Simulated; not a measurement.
**Ti_Mg in MgF2 (P4_2/mnm), charge 0**

Aim: the structure, spin and electronic states of Ti_Mg in MgF2 (P4_2/mnm) with charge 0. The model is a cell of 72 host atoms with 1 Mg taken out and 1 Ti put in.

Method: plane-wave PAW DFT, PBEsol; relaxation and single points of a defect supercell.

### 1. The starting structure

The cell holds 72 atoms: 23 Mg, 48 F and 1 Ti. Cell: a = 9.279 Å, b = 9.279 Å, c = 9.191 Å, α = 90.0°, β = 90.0°, γ = 90.0°. It derives from MgF2 (space group P4_2/mnm). Nearest the centre at fractional (0.500, 0.500, 0.667): Ti68 at 0.00 Å, F15 at 1.99 Å, F71 at 1.99 Å, F28 at 2.00 Å, F54 at 2.00 Å, F34 at 2.00 Å, F48 at 2.00 Å, Mg62 at 3.06 Å.

The host's dielectric constants go in as inputs: (2.03, 2.03, 2.06) for the electrons alone, (5.73, 5.73, 4.84) with the ions, from a response run on this crystal (DFPT, PBEsol) at that run's own cell.

The cell's shortest repeat is 9.2 Å.

The total moment is held at 2 μB.

### 2. Relaxing the atoms, PBEsol

Random displacements of about 0.05 Å break the site symmetry at the start, so that the relaxation can reach a distorted minimum if there is one. Forces are taken at one point at (¼, ¼, ¼). The moment is locked at 2 μB to get this spin state; other moments, where tried, are runs of their own.

The input, q0_M2.relax/input.yaml:

```yaml
crystal:
  lattice:
    - [9.27873723, 0.0, 0.0]
    - [0.0, 9.27873723, 0.0]
    - [0.0, 0.0, 9.19092355]
  atoms:
    - { symbol: Mg, position: [0.25, 0.25, 0.16666667] }
    - { symbol: Mg, position: [0.0, 0.0, 0.0] }
    - { symbol: F, position: [0.34826869, 0.34826869, 0.0] }
    - { symbol: F, position: [0.40173131, 0.09826869, 0.16666667] }
    - { symbol: F, position: [0.15173131, 0.15173131, 0.0] }
    - { symbol: F, position: [0.09826869, 0.40173131, 0.16666667] }
    - { symbol: Mg, position: [0.25, 0.25, 0.5] }
    - { symbol: Mg, position: [0.0, 0.0, 0.33333333] }
    - { symbol: F, position: [0.34826869, 0.34826869, 0.33333333] }
    - { symbol: F, position: [0.40173131, 0.09826869, 0.5] }
    - { symbol: F, position: [0.15173131, 0.15173131, 0.33333333] }
    - { symbol: F, position: [0.09826869, 0.40173131, 0.5] }
    - { symbol: Mg, position: [0.25, 0.25, 0.83333333] }
    - { symbol: Mg, position: [0.0, 0.0, 0.66666667] }
    - { symbol: F, position: [0.34826869, 0.34826869, 0.66666667] }
    - { symbol: F, position: [0.40173131, 0.09826869, 0.83333333] }
    - { symbol: F, position: [0.15173131, 0.15173131, 0.66666667] }
    - { symbol: F, position: [0.09826869, 0.40173131, 0.83333333] }
    - { symbol: Mg, position: [0.25, 0.75, 0.16666667] }
    - { symbol: Mg, position: [0.0, 0.5, 0.0] }
    - { symbol: F, position: [0.34826869, 0.84826869, 0.0] }
    - { symbol: F, position: [0.40173131, 0.59826869, 0.16666667] }
    - { symbol: F, position: [0.15173131, 0.65173131, 0.0] }
    - { symbol: F, position: [0.09826869, 0.90173131, 0.16666667] }
    - { symbol: Mg, position: [0.25, 0.75, 0.5] }
    - { symbol: Mg, position: [0.0, 0.5, 0.33333333] }
    - { symbol: F, position: [0.34826869, 0.84826869, 0.33333333] }
    - { symbol: F, position: [0.40173131, 0.59826869, 0.5] }
    - { symbol: F, position: [0.15173131, 0.65173131, 0.33333333] }
    - { symbol: F, position: [0.09826869, 0.90173131, 0.5] }
    - { symbol: Mg, position: [0.25, 0.75, 0.83333333] }
    - { symbol: Mg, position: [0.0, 0.5, 0.66666667] }
    - { symbol: F, position: [0.34826869, 0.84826869, 0.66666667] }
    - { symbol: F, position: [0.40173131, 0.59826869, 0.83333333] }
    - { symbol: F, position: [0.15173131, 0.65173131, 0.66666667] }
    - { symbol: F, position: [0.09826869, 0.90173131, 0.83333333] }
    - { symbol: Mg, position: [0.75, 0.25, 0.16666667] }
    - { symbol: Mg, position: [0.5, 0.0, 0.0] }
    - { symbol: F, position: [0.84826869, 0.34826869, 0.0] }
    - { symbol: F, position: [0.90173131, 0.09826869, 0.16666667] }
    - { symbol: F, position: [0.65173131, 0.15173131, 0.0] }
    - { symbol: F, position: [0.59826869, 0.40173131, 0.16666667] }
    - { symbol: Mg, position: [0.75, 0.25, 0.5] }
    - { symbol: Mg, position: [0.5, 0.0, 0.33333333] }
    - { symbol: F, position: [0.84826869, 0.34826869, 0.33333333] }
    - { symbol: F, position: [0.90173131, 0.09826869, 0.5] }
    - { symbol: F, position: [0.65173131, 0.15173131, 0.33333333] }
    - { symbol: F, position: [0.59826869, 0.40173131, 0.5] }
    - { symbol: Mg, position: [0.75, 0.25, 0.83333333] }
    - { symbol: Mg, position: [0.5, 0.0, 0.66666667] }
    - { symbol: F, position: [0.84826869, 0.34826869, 0.66666667] }
    - { symbol: F, position: [0.90173131, 0.09826869, 0.83333333] }
    - { symbol: F, position: [0.65173131, 0.15173131, 0.66666667] }
    - { symbol: F, position: [0.59826869, 0.40173131, 0.83333333] }
    - { symbol: Mg, position: [0.75, 0.75, 0.16666667] }
    - { symbol: Mg, position: [0.5, 0.5, 0.0] }
    - { symbol: F, position: [0.84826869, 0.84826869, 0.0] }
    - { symbol: F, position: [0.90173131, 0.59826869, 0.16666667] }
    - { symbol: F, position: [0.65173131, 0.65173131, 0.0] }
    - { symbol: F, position: [0.59826869, 0.90173131, 0.16666667] }
    - { symbol: Mg, position: [0.75, 0.75, 0.5] }
    - { symbol: Mg, position: [0.5, 0.5, 0.33333333] }
    - { symbol: F, position: [0.84826869, 0.84826869, 0.33333333] }
    - { symbol: F, position: [0.90173131, 0.59826869, 0.5] }
    - { symbol: F, position: [0.65173131, 0.65173131, 0.33333333] }
    - { symbol: F, position: [0.59826869, 0.90173131, 0.5] }
    - { symbol: Mg, position: [0.75, 0.75, 0.83333333] }
    - { symbol: Ti, position: [0.5, 0.5, 0.66666667], spin: 2.0 }
    - { symbol: F, position: [0.84826869, 0.84826869, 0.66666667] }
    - { symbol: F, position: [0.90173131, 0.59826869, 0.83333333] }
    - { symbol: F, position: [0.65173131, 0.65173131, 0.66666667] }
    - { symbol: F, position: [0.59826869, 0.90173131, 0.83333333] }
  host:
    repeats: [2, 2, 3]
    atoms:
      - { symbol: Mg, position: [0.5, 0.5, 0.5] }
      - { symbol: Mg, position: [0.0, 0.0, 0.0] }
      - { symbol: F, position: [0.69653738, 0.69653738, 0.0] }
      - { symbol: F, position: [0.80346262, 0.19653738, 0.5] }
      - { symbol: F, position: [0.30346262, 0.30346262, 0.0] }
      - { symbol: F, position: [0.19653738, 0.80346262, 0.5] }
basis:
  ecutwfc: 420
  xc_grid: 2
hamiltonian:
  xc: pbesol
  pseudopotentials: { kind: paw, paw: { folder: soft_1 }, xc_functional: pbe }
kpoints:
  mp_grid: { grid: [1, 1, 1], shift: [0.25, 0.25, 0.25] }
magnetization:
  spin_polarized: true
  initial_magnetization: 2
  spin_locking: { lock_magnetization: hard }
scf:
  occupations: { method: fixed }
  max_iter: 80
output:
  forces: true
  charged_corrections:
    epsilon: [2.03, 2.03, 2.06]
    static_epsilon: [5.73, 5.73, 4.84]
    defect_position: [0.5, 0.5, 0.666667]
relax:
  f_tol: 0.02
  max_steps: 80
  random_displacement: { amplitude: 0.05, seed: 2444 }
checkpoint:
  write: "../q0_M2.relax.run"
  compress: false
  write_wavefunctions: true
  write_every: 100000
```

The run is started by

```sh
> dft run input.yaml --threads 4 --pin off --max-ram 15073MiB --backend cpu --events-out ev --progress --plain --runs-dir out
```

Numbers of over 12 decimals in the logs are rounded to 6 here.

The program printed:

```text
[... repeated set-up lines and file paths are left out, and long positions are rounded to six places ...]
Engine: dft, aarch64-unknown-linux-gnu
Pseudopotentials: kind: paw
Pseudopotential: Mg, paw, valence charge 10, recommended cutoff 420 eV (normal), soft_1/Mg.paw
Pseudopotential: F, paw, valence charge 7, recommended cutoff 420 eV (normal), soft_1/F.paw
Pseudopotential: Ti, paw, valence charge 12, recommended cutoff 420 eV (normal), soft_1/Ti.paw
Functional definition: PBEsol
  exchange = pbesol_x
  correlation = pbesol_c
Crystal: 72 atoms, lattice volume = 791.292 Å³
Basis set: ecut = 420 eV, 15483 PW (Γ), exchange–correlation on 128×128×128 points (8 copies of the dense FFT grid, shifted against one another)
Bands: 362, of which v1, the nominal top of the filled ones, is band 289 counted from 1 (288 counted from 0)
Symmetry: 1 space group operations
k-points: 1
Non-local potential: Mg, projectors of the file, l = 0: 3, l = 1: 2, l = 2: 1
Non-local potential: F, projectors of the file, l = 0: 2, l = 1: 2, l = 2: 1
Non-local potential: Ti, projectors of the file, l = 0: 3, l = 1: 2, l = 2: 3, l = 3: 1
PAW form: soft (Blöchl's): semilocal exchange-correlation on the pseudo side does not see the compensation charge
PAW frozen core: Mg, regenerated for the run's functional, and the local potential with it (the file was generated under x = pbe(κ = 0.804, μ = 0.219515), c = pbe(β = 0.066725))
PAW frozen core: F, regenerated for the run's functional, and the local potential with it (the file was generated under x = pbe(κ = 0.804, μ = 0.219515), c = pbe(β = 0.066725))
PAW frozen core: Ti, regenerated for the run's functional, and the local potential with it (the file was generated under x = pbe(κ = 0.804, μ = 0.219515), c = pbe(β = 0.066725))
PAW one-centre angular grid: Mg, 110 points (default); XC on 64 Gauss nodes
PAW one-centre angular grid: F, 110 points (default); XC on 64 Gauss nodes
PAW one-centre angular grid: Ti, 590 points (default); XC on 64 Gauss nodes
Initial density: superposition of atomic densities (chi_scale 0.1, normalization cell, long waves kept (reshape's long-wave potential 0.14 eV rms))
Starting moments: Σ|m| = 2 μB on 1 of 72 sites
Initial wavefunctions: pseudopotential atomic-orbital guess
Functional: x = pbesol(κ = 0.804, μ = 0.123457), c = pbesol(β = 0.046)
SCF iter   1: F=—  HF=-85020.669891 eV  |F-HF|=—  |Δ(HF+E_count)|=         —  Δρ=6.76e-2 (↑6.76e-2 ↓6.56e-2)  dr2=1.19e2  dr2_m=2.76e-1  M=2.000 μB ∫|m|=2.446 μB  β_m=0.30  ethr=3.10e-3  ⟨swp⟩=5.0  Hψ=2145  notcnv=0  defer=138
preconditioner: auto → Resta (q_TF=auto, 2.589 Å⁻¹)  ε∞=3.1  [insulator: Δε(μ)=0.085 eV  Ē_g=17.871 eV  n_scr=250 (ndim 8)  ℏωp=25.9 eV  f_vac=0.003  ε∞_Penn≈3.1]
spin=Collinear: Resta preconditioning applied to the charge; magnetization (m = ρ↑ − ρ↓) channel mixes plain (no charge-response kernel on spin).
SCF iter   2: F=—  HF=-84996.634433 eV  |F-HF|=—  |Δ(HF+E_count)|=    2.40e1  Δρ=3.50e-2 (↑3.50e-2 ↓3.40e-2)  dr2=2.88e1  dr2_m=3.16e-1  M=2.000 μB ∫|m|=2.082 μB  β_m=0.39  ethr=3.10e-3  ⟨swp⟩=4.0  Hψ=1328  notcnv=0  defer=137
SCF iter   3: F=—  HF=-84990.400994 eV  |F-HF|=—  |Δ(HF+E_count)|=    6.23e0  Δρ=1.70e-2 (↑1.70e-2 ↓1.67e-2)  dr2=8.55e0  dr2_m=8.76e-2  M=2.000 μB ∫|m|=2.076 μB  β_m=0.54  ethr=3.10e-3  ⟨swp⟩=2.0  Hψ=1220  notcnv=0  defer=137
SCF iter   4: F=—  HF=-84988.709755 eV  |F-HF|=—  |Δ(HF+E_count)|=    1.69e0  Δρ=1.93e-2 (↑1.93e-2 ↓4.42e-3)  dr2=5.70e0  dr2_m=6.83e-1  M=2.000 μB ∫|m|=2.076 μB  β_m=0.56  ethr=1.48e-3  ⟨swp⟩=3.0  Hψ=1320  notcnv=0  defer=136
SCF iter   5: F=—  HF=-84988.805767 eV  |F-HF|=—  |Δ(HF+E_count)|=   9.60e-2  Δρ=9.20e-3 (↑9.20e-3 ↓3.35e-3)  dr2=1.29e0  dr2_m=1.26e-1  M=2.000 μB ∫|m|=2.099 μB  β_m=0.48  ethr=9.87e-4  ⟨swp⟩=3.0  Hψ=1223  notcnv=0  defer=139
SCF iter   6: F=—  HF=-84988.626457 eV  |F-HF|=—  |Δ(HF+E_count)|=   1.79e-1  Δρ=6.69e-3 (↑6.69e-3 ↓1.35e-3)  dr2=6.41e-1  dr2_m=8.21e-2  M=2.000 μB ∫|m|=2.094 μB  β_m=0.70  ethr=2.22e-4  ⟨swp⟩=2.5  Hψ=1176  notcnv=0  defer=140
SCF iter   7: F=—  HF=-84988.551005 eV  |F-HF|=—  |Δ(HF+E_count)|=   7.55e-2  Δρ=4.05e-3 (↑4.05e-3 ↓5.13e-4)  dr2=2.66e-1  dr2_m=2.92e-2  M=2.000 μB ∫|m|=2.080 μB  β_m=0.85  ethr=1.11e-4  ⟨swp⟩=3.0  Hψ=1060  notcnv=0  defer=142
SCF iter   8: F=—  HF=-84988.502664 eV  |F-HF|=—  |Δ(HF+E_count)|=   4.83e-2  Δρ=1.84e-3 (↑1.84e-3 ↓1.72e-4)  dr2=5.48e-2  dr2_m=6.00e-3  M=2.000 μB ∫|m|=2.063 μB  β_m=0.80  ethr=4.61e-5  ⟨swp⟩=3.0  Hψ=1154  notcnv=0  defer=142
SCF iter   9: F=—  HF=-84988.493420 eV  |F-HF|=—  |Δ(HF+E_count)|=   9.24e-3  Δρ=6.88e-4 (↑6.88e-4 ↓1.46e-4)  dr2=3.04e-3  dr2_m=8.27e-4  M=2.000 μB ∫|m|=2.055 μB  β_m=0.90  ethr=9.48e-6  ⟨swp⟩=3.5  Hψ=1131  notcnv=0  defer=142
SCF iter  10: F=—  HF=-84988.495254 eV  |F-HF|=—  |Δ(HF+E_count)|=   1.83e-3  Δρ=3.20e-4 (↑3.20e-4 ↓1.68e-4)  dr2=1.15e-3  dr2_m=1.15e-4  M=2.000 μB ∫|m|=2.056 μB  β_m=0.78  ethr=5.26e-7  ⟨swp⟩=2.5  Hψ=1288  notcnv=0  defer=142
SCF iter  11: F=—  HF=-84988.495065 eV  |F-HF|=—  |Δ(HF+E_count)|=   1.88e-4  Δρ=1.55e-4 (↑1.55e-4 ↓2.73e-5)  dr2=2.36e-4  dr2_m=4.27e-5  M=2.000 μB ∫|m|=2.056 μB  β_m=0.84  ethr=1.99e-7  ⟨swp⟩=2.0  Hψ=1126  notcnv=0  defer=142
SCF iter  12: F=—  HF=-84988.495048 eV  |F-HF|=—  |Δ(HF+E_count)|=   1.74e-5  Δρ=4.62e-5 (↑4.62e-5 ↓2.20e-5)  dr2=1.51e-5  dr2_m=3.09e-6  M=2.000 μB ∫|m|=2.056 μB  β_m=0.92  ethr=4.09e-8  ⟨swp⟩=2.0  Hψ=930  notcnv=0  defer=142
SCF iter  13: F=—  HF=-84988.495050 eV  |F-HF|=—  |Δ(HF+E_count)|=   2.43e-6  Δρ=3.78e-5 (↑3.78e-5 ↓1.17e-5)  dr2=1.92e-5  dr2_m=2.26e-6  M=2.000 μB ∫|m|=2.056 μB  β_m=0.92  ethr=1.73e-9  ⟨swp⟩=4.0  Hψ=1848  notcnv=0
SCF iter  14: F=-84988.495047 eV  HF=-84988.495049 eV  |F-HF|=1.58e-6  |Δ(HF+E_count)|=   1.54e-6  Δρ=1.30e-5 (↑1.30e-5 ↓5.77e-6)  dr2=2.00e-6  dr2_m=2.30e-7  M=2.000 μB ∫|m|=2.056 μB  ethr=1.73e-9  ⟨swp⟩=2.0  Hψ=2244  notcnv=0
SCF 1 converged in 14 iterations: F = -84988.495047 eV  dr2 = 2.00e-6
  greatest PAW one-centre occupation: 1.000 electrons in one spin orbital (limit 2), on the Mg atom at site 61 (counted from 0), in its partial waves of l = 0
relax step   1: F+E_penalty+E_count = -84988.49504723 eV  Δ(F+E_penalty+E_count) = +0.000e0 eV  max|allowed force component| = 1.328e0 eV/Å  Δτ_max = 0.0000 Å  (14 SCF iters, dr2 threshold 1.00e-5 eV, accepted)
[... the SCF cycles and remarks between the steps are left out from here to the last step ...]
relax step   2: F+E_penalty+E_count = -84989.25615188 eV  Δ(F+E_penalty+E_count) = -7.611e-1 eV  max|allowed force component| = 8.298e-1 eV/Å  Δτ_max = 0.0621 Å  (6 SCF iters, dr2 threshold 1.00e-4 eV, accepted)
relax step   3: F+E_penalty+E_count = -84989.76963537 eV  Δ(F+E_penalty+E_count) = -5.135e-1 eV  max|allowed force component| = 8.724e-2 eV/Å  Δτ_max = 0.0910 Å  (7 SCF iters, dr2 threshold 4.30e-5 eV, accepted)
relax step   4: F+E_penalty+E_count = -84989.77408530 eV  Δ(F+E_penalty+E_count) = -4.450e-3 eV  max|allowed force component| = 1.581e-2 eV/Å  Δτ_max = 0.0081 Å  (7 SCF iters, dr2 threshold 4.76e-7 eV, accepted)
iter 1 solved again at ethr=7.29e-12 eV; its pass at ethr=3.10e-3 eV (dr2=4.22e-8 eV) is discarded
SCF iter   1: F=—  HF=-84989.774085 eV  |F-HF|=—  |Δ(HF+E_count)|=         —  Δρ=2.32e-6 (↑2.32e-6 ↓1.29e-6)  dr2=4.18e-8  dr2_m=6.75e-9  M=2.000 μB ∫|m|=2.062 μB  β_m=0.30  ethr=7.29e-12  ⟨swp⟩=1.0  Hψ=1766  notcnv=0  defer=132
iter 2 did not close the SCF: its close was put off for a magnetic moment that had not settled (scf_convergence_deferred on its scf_iter line)
SCF iter   2: F=-84989.774085 eV  HF=-84989.774085 eV  |F-HF|=8.44e-10  |Δ(HF+E_count)|=   3.78e-9  Δρ=1.82e-6 (↑1.82e-6 ↓5.46e-7)  dr2=1.58e-8  dr2_m=5.50e-9  M=2.000 μB ∫|m|=2.062 μB  β_m=0.57  ethr=7.23e-12  ⟨swp⟩=3.0  Hψ=1310  notcnv=0
SCF iter   3: F=-84989.774085 eV  HF=-84989.774085 eV  |F-HF|=1.80e-9  |Δ(HF+E_count)|=   6.40e-9  Δρ=1.25e-6 (↑1.25e-6 ↓2.11e-7)  dr2=5.77e-9  dr2_m=2.74e-9  M=2.000 μB ∫|m|=2.062 μB  ethr=2.73e-12  ⟨swp⟩=1.0  Hψ=1824  notcnv=0
SCF 5 converged in 3 iterations: F = -84989.774085 eV  dr2 = 5.77e-9
relax step   5: F+E_penalty+E_count = -84989.77408533 eV  Δ(F+E_penalty+E_count) = -2.337e-8 eV  max|allowed force component| = 1.581e-2 eV/Å  Δτ_max = 0.0000 Å  (3 SCF iters, accepted)
NSCF: frozen V_eff on 1 k-points
the band table was solved once a step of the walk had ended and its energy, with any forces and stress, was formed, with the checks that follow a solve (2984 applications of the Hamiltonian). They found nothing against the state; [...]
SCF converged after 3 iterations
Magnetization: 2.0000 μB (290.0000 up, 288.0000 down)
Absolute magnetization: 2.0648 μB (∫|ρ↑−ρ↓|, with the PAW one-centre terms)
Spin contamination: 0.0026 ħ² per cell (⟨S²⟩ above its minimum at these occupations)
Per-site moments (μB) at R_I (Å): [(1.172568983971214e-5, 0.820553), (8.543610912027421e-6, 0.817883), (7.421004930116384e-5, 0.823122), [... 69 left out ...]
Free energy (F): -84989.774085 eV
Harris-Foulkes:  -84989.774085 eV  (|F-HF|=1.80e-9)
Internal energy: -84989.774085 eV  (E = F + TS)
E sigma→0 (E₀):  -84989.774085 eV
Fermi energy:    9.007846 (↑ 9.007846, ↓ 2.223812) eV
--- Per-component energies (eV) ---
  E_band       = -9705.606791
  E_kinetic    = 11460.811769
  E_local      = -65649.488250  (includes V_loc(G=0)·N_el)
  E_nonlocal   = 8760.699983
  E_hartree    = 23019.705941
  E_xc         = -4395.426622
  E_vxc        = -5673.382564  (∫ρ·V_xc dr)
  E_paw        = -17203.746328  (= ΣΔE_a)
  E_vpaw       = -4643.689715  (= ΣTr[D̂ρ^β])
  E_aug_tail   = 0.030003  (compensation charges beyond the density's cutoff)
  E_ewald      = -40985.891047
  E_core_change = 3.530466  (= ΣΔE_core)
  E_smearing   = -0.000000  (= −TS)
  E_closure    = 0.000000  (closes the sum)
  Σ components = -84989.774085   (vs F -84989.774085, Δ=0.00e0)
--- Forces (eV/Å), atoms counted from 1 ---
  atom   1  Mg     0.00203973     0.00294450    -0.01477868
  atom   2  Mg    -0.00541389     0.00382727     0.00114480
  [... 12 atoms left out ...]
  atom  15  F     -0.00906550    -0.01048506    -0.00593199
  [... 12 atoms left out ...]
  atom  28  F      0.00170110    -0.00851722     0.01561915
  [... 5 atoms left out ...]
  atom  34  F      0.00135151     0.00571207    -0.01167204
  atom  35  F      0.00043686     0.00286312    -0.00495908
  [... 12 atoms left out ...]
  atom  48  F     -0.00036030     0.00280942     0.00855709
  [... 5 atoms left out ...]
  atom  54  F      0.00733200     0.00407604    -0.01421640
  [... 1 atom left out ...]
  atom  56  Mg    -0.00946117     0.00247610     0.00807958
  [... 5 atoms left out ...]
  atom  62  Mg    -0.00913291    -0.01027097    -0.00164201
  [... 5 atoms left out ...]
  atom  68  Ti    -0.00464337    -0.00359645    -0.00276252
  [... 2 atoms left out ...]
  atom  71  F      0.01429396     0.01236469     0.00669581
  [... 1 atom left out ...]
  max |Σ_I F_I| component: 4.60e-6 eV/Å
--- Band table (eV) ---
  k-point 0 ↑: bands = ["-68.1326", "-68.1283", "-68.1281", "-68.1277", [... 354 left out ...] "17.8341", "17.8876", "17.8906", "17.9817"]
  k-point 0 ↓: bands = ["-68.1325", "-68.1282", "-68.1279", "-68.1275", [... 354 left out ...] "17.8455", "17.8955", "17.9071", "17.9950"]
--- Relaxed structure (5 steps of the walk, 5 accepted, 0 SCFs on fresh bases) ---
  F+E_penalty+E_count = -84989.77408533 eV   max|allowed force component| = 1.581e-2 eV/Å
  atoms:
    - { symbol: Mg, position: [0.250223, 0.250197, 0.166886] }
    - { symbol: Mg, position: [0.000108, -0.000322, 0.000270] }
    [... 12 atoms left out ...]
    - { symbol: F, position: [0.343356, 0.343529, 0.666975] }
    [... 12 atoms left out ...]
    - { symbol: F, position: [0.399163, 0.601625, 0.488423] }
    [... 5 atoms left out ...]
    - { symbol: F, position: [0.398758, 0.600861, 0.844542] }
    - { symbol: F, position: [0.152557, 0.651199, 0.666708] }
    [... 12 atoms left out ...]
    - { symbol: F, position: [0.601363, 0.398703, 0.488690] }
    [... 5 atoms left out ...]
    - { symbol: F, position: [0.600845, 0.398202, 0.844499] }
    [... 1 atom left out ...]
    - { symbol: Mg, position: [0.500080, 0.499616, 0.002858] }
    [... 5 atoms left out ...]
    - { symbol: Mg, position: [0.500304, 0.500096, 0.330261] }
    [... 5 atoms left out ...]
    - { symbol: Ti, position: [0.499955, 0.499870, 0.666515] }
    [... 2 atoms left out ...]
    - { symbol: F, position: [0.656336, 0.656307, 0.666062] }
    [... 1 atom left out ...]
```

It took 2.6 min on 4 threads of Arm Neoverse V2, shared host; peak memory 3.2 GiB.

Step by step:

```csv
step,energy less that of the first step (eV),largest force component (eV/Å)
1,0.0000,1.3281
2,-0.7611,0.8298
3,-1.2746,0.0872
4,-1.2790,0.0158
5,-1.2790,0.0158
```

The atoms that moved most (Å, from the sites as typed, ahead of the random displacement):

```
atom      dx      dy      dz  length
 F28  -0.024   0.033  -0.106   0.113
 F54   0.024  -0.031   0.103   0.111
 F34  -0.028   0.026   0.104   0.110
 F48   0.029  -0.027  -0.103   0.110
 F15  -0.046  -0.042   0.004   0.062
 F71   0.043   0.044  -0.005   0.062
Mg61   0.022   0.022  -0.016   0.035
Mg13  -0.021  -0.020   0.016   0.033
```

The largest force component ends at 0.0158 eV/Å, within the tolerance of 0.02 eV/Å. The energy fell by 1.28 eV, counted from the randomly displaced start.

Neighbours of Ti68 at the end:

| atom | distance (Å) |
| --- | --- |
| F71 | 2.052 |
| F15 | 2.053 |
| F34 | 2.106 |
| F48 | 2.107 |
| F54 | 2.108 |
| F28 | 2.108 |
| Mg62 | 3.090 |
| Mg56 | 3.091 |

[end of part 1 of 2]

[Logs are printed without paths, hosts, clocks, repeated set-up lines and the standing remarks that a program may print on its own settings, such as how far it seeks lower states.]

[Hosts, paths, dates, database ids (printed as entryN), source tags and the programs' standing remarks are cut or masked in the printed files.]

[A defect's name tells the site on which it was built; relaxed atoms can leave that site.]

[For some hosts the program warned that the k-mesh of the response run may be too coarse for force constants and the static dielectric constant; such warnings are not shown here.]
